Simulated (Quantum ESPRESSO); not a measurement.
# SrO (Fm-3m): converging a phonon run, part 2 of 2

Wanted: convergence of the phonon frequencies of SrO (Fm-3m).

Quantum ESPRESSO 7.5; DFT LDA, scalar-relativistic, plane waves, GBRV ultrasoft pseudopotentials.

So far. Step 28 (The series together: k divisions): The modes lie up to 300.5 cm⁻¹ from the reference run of the series, and 0.01 cm⁻¹ in the run next to it. Step 39 (The series together: ecutrho/ecutwfc): The modes lie up to 0.3 cm⁻¹ from the reference run of the series, and 0.08 cm⁻¹ in the run next to it. The relaxed cell has a = 5.066 Å (conventional setting).

The database entry behind the starting cell differs from later determinations by our own check (about 0.5 % short), so it need not match the best structure at ambient conditions.

### 41. Response at one wavevector, conv_thr 0.0001 Ry

A loose ground state leaves noise in the wavefunctions that the response inherits.

It starts from a fresh copy of the ground state of step 40.

ph.in reads:

```
phonons
&inputph
   prefix = 'x'
   outdir = './tmp'
   fildyn = 's.dyn'
   tr2_ph = 1.0d-18
/
-1.000000000428 0.000000000000 0.000000000000
```

Started as:

```
> OMP_NUM_THREADS=1 mpirun -n 4 ph.x -nk 4 -in ph.in > ph.out
```

It took 42 s on 4 MPI ranks of Arm Neoverse V2, shared host.

### 42. Ground state, conv_thr 1e-06 Ry

scf.in reads:

```
&control
   calculation = 'scf'
   prefix = 'x'
   outdir = './tmp'
   pseudo_dir = './pseudo'
   tprnfor = .true.
   tstress = .true.
/
&system
   ibrav = 2
   celldm(1) = 9.57258288
   nat = 2
   ntyp = 2
   ecutwfc = 45.0
   ecutrho = 270.0
   occupations = 'fixed'
   nbnd = 10
/
&electrons
   conv_thr = 1.0d-06
   mixing_beta = 0.7
   electron_maxstep = 100
/
ATOMIC_SPECIES
 Sr     87.6200  Sr.upf
 O      15.9990  O.upf
ATOMIC_POSITIONS crystal
 Sr     0.500000000   0.500000000   0.500000000
 O      0.000000000   0.000000000   0.000000000
K_POINTS automatic
 8 8 8 0 0 0
```

Started as:

```
> OMP_NUM_THREADS=1 mpirun -n 4 pw.x -nk 4 -in scf.in > scf.out
```

Wall time 2.8 s (4 MPI ranks); 11 s of CPU time.

### 43. Response at one wavevector, conv_thr 1e-06 Ry

It starts from a fresh copy of the ground state of step 42.

ph.in is that of step 41.

Started as:

```
> OMP_NUM_THREADS=1 mpirun -n 4 ph.x -nk 4 -in ph.in > ph.out
```

Run time: 41 s. Hardware: 4 MPI ranks; 2.8 min of CPU time.

### 44. Ground state, conv_thr 1e-08 Ry

scf.in: that of step 42 with these lines changed.

```diff
@@ -19,3 +19,3 @@
 &electrons
-   conv_thr = 1.0d-06
+   conv_thr = 1.0d-08
    mixing_beta = 0.7
```

Started as:

```
> OMP_NUM_THREADS=1 mpirun -n 4 pw.x -nk 4 -in scf.in > scf.out
```

Elapsed: 3.4 s, on 4 MPI ranks.

### 45. Response at one wavevector, conv_thr 1e-08 Ry

It starts from a fresh copy of the ground state of step 44.

ph.in is that of step 43.

Started as:

```
> OMP_NUM_THREADS=1 mpirun -n 4 ph.x -nk 4 -in ph.in > ph.out
```

Run time: 42 s. Hardware: 4 MPI ranks; 2.8 min of CPU time.

### 46. Self-consistent run for the response, conv_thr 1e-10 Ry

scf.in: that of step 44 with these lines changed.

```diff
@@ -19,3 +19,3 @@
 &electrons
-   conv_thr = 1.0d-08
+   conv_thr = 1.0d-10
    mixing_beta = 0.7
```

Started as:

```
> OMP_NUM_THREADS=1 mpirun -n 4 pw.x -nk 4 -in scf.in > scf.out
```

Wall time 3.8 s (4 MPI ranks).

### 47. Response at one wavevector, conv_thr 1e-10 Ry

It starts from a fresh copy of the ground state of step 46.

ph.in is that of step 45.

Started as:

```
> OMP_NUM_THREADS=1 mpirun -n 4 ph.x -nk 4 -in ph.in > ph.out
```

It took 41 s on 4 MPI ranks.

The highest mode lies at 312.3 cm⁻¹, -2.1 from the run before, and the lowest at 126.0 cm⁻¹; 33 response iterations.

### 48. Self-consistent run for the response, conv_thr 1e-12 Ry

scf.in: that of step 46 with these lines changed.

```diff
@@ -19,3 +19,3 @@
 &electrons
-   conv_thr = 1.0d-10
+   conv_thr = 1.0d-12
    mixing_beta = 0.7
```

Started as:

```
> OMP_NUM_THREADS=1 mpirun -n 4 pw.x -nk 4 -in scf.in > scf.out
```

It took 4.7 s on 4 MPI ranks.

### 49. Response at one wavevector, conv_thr 1e-12 Ry

It starts from a fresh copy of the ground state of step 48.

ph.in is that of step 47.

Started as:

```
> OMP_NUM_THREADS=1 mpirun -n 4 ph.x -nk 4 -in ph.in > ph.out
```

It took 42 s on 4 MPI ranks; 2.8 min of CPU time.

The highest mode lies at 311.9 cm⁻¹, -0.3 from the run before, and the lowest at 126.0 cm⁻¹; 33 response iterations.

### 50. The series together: conv_thr

No sum rule. Series, by row:

| conv_thr (Ry) | mode 1 (cm⁻¹) | mode 2 (cm⁻¹) | mode 3 (cm⁻¹) | mode 4 (cm⁻¹) | mode 5 (cm⁻¹) | mode 6 (cm⁻¹) | pressure (GPa) | CPU time (s) |
| --- | --- | --- | --- | --- | --- | --- | --- | --- |
| 1.00e-4 | -137 | -137 | 146.3 | 152.5 | 152.5 | 209.7 | -0.76 | 177.1 |
| 1.00e-6 | 126.7 | 126.7 | 198.2 | 251.1 | 251.1 | 317.6 | 0.05 | 175.7 |
| 1.00e-8 | 126.3 | 126.3 | 198.2 | 247.2 | 247.2 | 314.3 | 0.03 | 179.2 |
| 1.00e-10 | 126 | 126 | 198.2 | 244.7 | 244.7 | 312.3 | 0.02 | 179.5 |
| 1.00e-12 | 126 | 126 | 198.2 | 244.3 | 244.3 | 311.9 | 0.02 | 185.4 |

Shifts of the modes along the series. Frequency less that of the tightest run against log10 conv_thr:

```
log10 conv_thr  mode 1 (cm⁻¹)  mode 3 (cm⁻¹)  mode 4 (cm⁻¹)  mode 6 (cm⁻¹)
        -12.00              0              0              0              0
        -10.00           0.05           0.01            0.4           0.33
         -8.00           0.34           0.01           2.89           2.41
         -6.00           0.72              0           6.76           5.62
         -4.00           -263          -51.8          -91.8           -102
```

The modes lie up to 263.0 cm⁻¹ from the reference run of the series, and 0.40 cm⁻¹ in the run next to it.

### 51. Response at one wavevector, tr2_ph 1e-08

tr2_ph bounds the squared change of the induced potential; errors in the frequencies go with its root.

It starts from a fresh copy of the ground state of step 48.

ph.in: that of step 49 with these lines changed.

```diff
@@ -5,3 +5,3 @@
    fildyn = 's.dyn'
-   tr2_ph = 1.0d-18
+   tr2_ph = 1.0d-08
 /
```

The job ended after 18 s (4 MPI ranks).

### 52. Response at one wavevector, tr2_ph 1e-10

It starts from a fresh copy of the ground state of step 48.

ph.in: that of step 51 with these lines changed.

```diff
@@ -5,3 +5,3 @@
    fildyn = 's.dyn'
-   tr2_ph = 1.0d-08
+   tr2_ph = 1.0d-10
 /
```

Wall time 23 s (4 MPI ranks).

### 53. Response at one wavevector, tr2_ph 1e-12

It starts from a fresh copy of the ground state of step 48.

ph.in: that of step 52 with these lines changed.

```diff
@@ -5,3 +5,3 @@
    fildyn = 's.dyn'
-   tr2_ph = 1.0d-10
+   tr2_ph = 1.0d-12
 /
```

Wall time 27 s (4 MPI ranks).

### 54. Response at one wavevector, tr2_ph 1e-14

It starts from a fresh copy of the ground state of step 48.

ph.in: that of step 53 with these lines changed.

```diff
@@ -5,3 +5,3 @@
    fildyn = 's.dyn'
-   tr2_ph = 1.0d-12
+   tr2_ph = 1.0d-14
 /
```

The job ended after 32 s (4 MPI ranks).

### 55. Response at one wavevector, tr2_ph 1e-16

It starts from a fresh copy of the ground state of step 48.

ph.in: that of step 54 with these lines changed.

```diff
@@ -5,3 +5,3 @@
    fildyn = 's.dyn'
-   tr2_ph = 1.0d-14
+   tr2_ph = 1.0d-16
 /
```

Run time: 39 s. Hardware: 4 MPI ranks; 2.6 min of CPU time.

The highest mode lies at 311.9 cm⁻¹, +0.1 from the run before, and the lowest at 126.0 cm⁻¹; 30 response iterations.

### 56. Response at one wavevector, tr2_ph 1e-18

It starts from a fresh copy of the ground state of step 48.

ph.in: that of step 55 with these lines changed.

```diff
@@ -5,3 +5,3 @@
    fildyn = 's.dyn'
-   tr2_ph = 1.0d-16
+   tr2_ph = 1.0d-18
 /
```

Wall time 42 s (4 MPI ranks); 2.8 min of CPU time.

The highest mode lies at 311.9 cm⁻¹, +0.0 from the run before, and the lowest at 126.0 cm⁻¹; 33 response iterations.

### 57. Response at one wavevector, tr2_ph 1e-20

It starts from a fresh copy of the ground state of step 48.

ph.in: that of step 56 with these lines changed.

```diff
@@ -5,3 +5,3 @@
    fildyn = 's.dyn'
-   tr2_ph = 1.0d-18
+   tr2_ph = 1.0d-20
 /
```

Wall time 47 s (4 MPI ranks).

The highest mode lies at 311.9 cm⁻¹, +0.0 from the run before, and the lowest at 126.0 cm⁻¹; 38 response iterations.

### 58. The series together: tr2_ph

No sum rule. Series, by row:

```
  tr2_ph  mode 1 (cm⁻¹)  mode 2 (cm⁻¹)  mode 3 (cm⁻¹)  mode 4 (cm⁻¹)  mode 5 (cm⁻¹)  mode 6 (cm⁻¹)  pressure (GPa)  CPU time (s)
 1.00e-8         -368.6         -368.6           -282          110.6          110.6            347            0.02          88.4
1.00e-10          104.7          104.7          201.1            253            253          310.3            0.02         110.5
1.00e-12          126.7          126.7          198.3          243.6          243.6          310.6            0.02         125.9
1.00e-14            126            126          198.2          244.3          244.3          311.8            0.02           145
1.00e-16            126            126          198.2          244.3          244.3          311.9            0.02           172
1.00e-18            126            126          198.2          244.3          244.3          311.9            0.02         184.3
1.00e-20            126            126          198.2          244.3          244.3          311.9            0.02           205
```

Shifts of the modes along the series. Table of frequency less that of the tightest run by log10 tr2_ph:

| log10 tr2_ph | mode 1 (cm⁻¹) | mode 3 (cm⁻¹) | mode 4 (cm⁻¹) | mode 6 (cm⁻¹) |
| --- | --- | --- | --- | --- |
| -20.00 | 0 | 0 | 0 | 0 |
| -18.00 | 0 | 0 | 0 | -0.01 |
| -16.00 | 0.02 | 0 | 0.02 | -0.01 |
| -14.00 | -0.01 | -0.02 | -0.02 | -0.1 |
| -12.00 | 0.74 | 0.13 | -0.72 | -1.39 |
| -10.00 | -21.3 | 2.91 | 8.74 | -1.61 |
| -8.00 | -495 | -480 | -134 | 35.0 |

The modes lie up to 494.6 cm⁻¹ from the reference run of the series, and 0.01 cm⁻¹ in the run next to it.

### 59. Ground state, cheapest settings within 5 cm⁻¹

scf.in: that of step 48 with these lines changed.

```diff
@@ -13,4 +13,3 @@
    ntyp = 2
-   ecutwfc = 45.0
-   ecutrho = 270.0
+   ecutwfc = 29.0
    occupations = 'fixed'
@@ -19,3 +18,3 @@
 &electrons
-   conv_thr = 1.0d-12
+   conv_thr = 1.0d-08
    mixing_beta = 0.7
@@ -30,2 +29,2 @@
 K_POINTS automatic
- 8 8 8 0 0 0
+ 4 4 4 0 0 0
```

Started as:

```
> OMP_NUM_THREADS=1 mpirun -n 4 pw.x -nk 4 -in scf.in > scf.out
```

Elapsed: 1.3 s, on 4 MPI ranks.

### 60. Response at one wavevector, cheapest settings within 5 cm⁻¹

Errors of single settings can add up, so the cheapest choices are run together.

It starts from a fresh copy of the ground state of step 59.

ph.in: that of step 57 with these lines changed.

```diff
@@ -5,3 +5,3 @@
    fildyn = 's.dyn'
-   tr2_ph = 1.0d-20
+   tr2_ph = 1.0d-12
 /
```

Started as:

```
> OMP_NUM_THREADS=1 mpirun -n 4 ph.x -nk 4 -in ph.in > ph.out
```

The job ended after 4.9 s (4 MPI ranks).

The highest mode lies at 306.1 cm⁻¹, and the lowest at 124.8 cm⁻¹.

### 61. Self-consistent run for the response, cheapest settings within 1 cm⁻¹

scf.in: that of step 59 with these lines changed.

```diff
@@ -13,3 +13,3 @@
    ntyp = 2
-   ecutwfc = 29.0
+   ecutwfc = 36.0
    occupations = 'fixed'
@@ -18,3 +18,3 @@
 &electrons
-   conv_thr = 1.0d-08
+   conv_thr = 1.0d-10
    mixing_beta = 0.7
@@ -29,2 +29,2 @@
 K_POINTS automatic
- 4 4 4 0 0 0
+ 6 6 6 0 0 0
```

Started as:

```
> OMP_NUM_THREADS=1 mpirun -n 4 pw.x -nk 4 -in scf.in > scf.out
```

Wall time 1.6 s (4 MPI ranks); 6 s of CPU time.

### 62. Response at one wavevector, cheapest settings within 1 cm⁻¹

It starts from a fresh copy of the ground state of step 61.

ph.in: that of step 60 with these lines changed.

```diff
@@ -5,3 +5,3 @@
    fildyn = 's.dyn'
-   tr2_ph = 1.0d-12
+   tr2_ph = 1.0d-14
 /
```

Started as:

```
> OMP_NUM_THREADS=1 mpirun -n 4 ph.x -nk 4 -in ph.in > ph.out
```

Run time: 9.9 s. Hardware: 4 MPI ranks.

The highest mode lies at 311.4 cm⁻¹, +5.3 from the run before, and the lowest at 126.0 cm⁻¹.

### 63. The series together: the cheapest settings

Each setting is the cheapest from which on its series stays within the tolerance of its dearest member. Cheapest settings:

| tolerance of each series (cm⁻¹) | ecutwfc (Ry) | ecutrho/ecutwfc | k mesh | tr2_ph | conv_thr (Ry) | largest miss against the base (cm⁻¹) | CPU time (s) | CPU time of the base (s) |
| --- | --- | --- | --- | --- | --- | --- | --- | --- |
| 5 | 29 | 4 | 4x4x4 | 1.00e-12 | 1.00e-8 | 9.29 | 24.3 | 184.3 |
| 1 | 36 | 4 | 6x6x6 | 1.00e-14 | 1.00e-10 | 0.7 | 45.3 | 184.3 |

### 64. What came out

| Item | Value |
| --- | --- |
| space group after relaxation | Fm-3m |
| volume per atom | 16.2 Å³ |
| gap on the k-mesh | 3.13 eV |
| shift between the two tightest values of ecutwfc | 0.28 cm⁻¹ |
| shift between the two tightest values of k divisions | 0.010 cm⁻¹ |
| shift between the two tightest values of ecutrho/ecutwfc | 0.080 cm⁻¹ |
| shift between the two tightest values of conv_thr | 0.40 cm⁻¹ |
| shift between the two tightest values of tr2_ph | 0.0100 cm⁻¹ |
| cheapest settings within 5 cm⁻¹ each | 29 Ry, 4×4×4 k-points, tr2_ph 1e-12 |

In words: The cheapest settings that hold 1 cm⁻¹ one at a time miss the base run by 0.7 cm⁻¹ when run together (acoustic modes at Γ apart), at 25 % of its CPU time. The cheapest settings that hold 5 cm⁻¹ one at a time miss the base run by 9.3 cm⁻¹ when run together (acoustic modes at Γ apart), at 13 % of its CPU time. The step to the tightest tr2_ph moves no mode (acoustic ones at Γ apart) by more than 0.05 cm⁻¹, and from tr2_ph 1e-14 on these modes hold within 1 cm⁻¹ of the tightest run. Over the series in tr2_ph the highest listed mode runs from 310.3 to 347.0 cm⁻¹. The step to the tightest conv_thr moves no mode (acoustic ones at Γ apart) by more than 0.40 cm⁻¹, and from conv_thr 1e-10 on these modes hold within 1 cm⁻¹ of the tightest run. Over the series in conv_thr the highest listed mode runs from 209.7 to 317.6 cm⁻¹. The step to the tightest ecutrho/ecutwfc moves no mode (acoustic ones at Γ apart) by more than 0.10 cm⁻¹, and from ecutrho/ecutwfc 4 on these modes hold within 1 cm⁻¹ of the tightest run. Over the series in ecutrho/ecutwfc the highest listed mode runs from 311.6 to 311.9 cm⁻¹. The step to the tightest k divisions moves no mode (acoustic ones at Γ apart) by more than 0.05 cm⁻¹, and from k divisions 6 on these modes hold within 1 cm⁻¹ of the tightest run. Over the series in k divisions the highest listed mode runs from 207.5 to 311.9 cm⁻¹ and the CPU time spans a factor of 14. The step to the tightest ecutwfc moves no mode (acoustic ones at Γ apart) by more than 0.30 cm⁻¹, and from ecutwfc 36 Ry on these modes hold within 1 cm⁻¹ of the tightest run. Over the series in ecutwfc the highest listed mode runs from 291.0 to 336.7 cm⁻¹ and the CPU time spans a factor of 6.5. Loose values of k divisions turn the lowest mode imaginary, an artefact that vanishes at the tightest setting. Loose values of conv_thr turn the lowest mode imaginary, an artefact that vanishes at the tightest setting. Loose values of tr2_ph turn the lowest mode imaginary, an artefact that vanishes at the tightest setting. These are harmonic frequencies at zero temperature: anharmonic shifts and linewidths and thermal expansion are left out.

[Host names and launcher messages were left out of these logs when they were recorded.]

[Logs are printed without paths, hosts, clocks, repeated set-up lines and the standing remarks that a program may print on its own settings, such as how far it seeks lower states.]

[Hosts, paths, dates, database ids (printed as entryN), source tags and the programs' standing remarks are cut or masked in the printed files.]
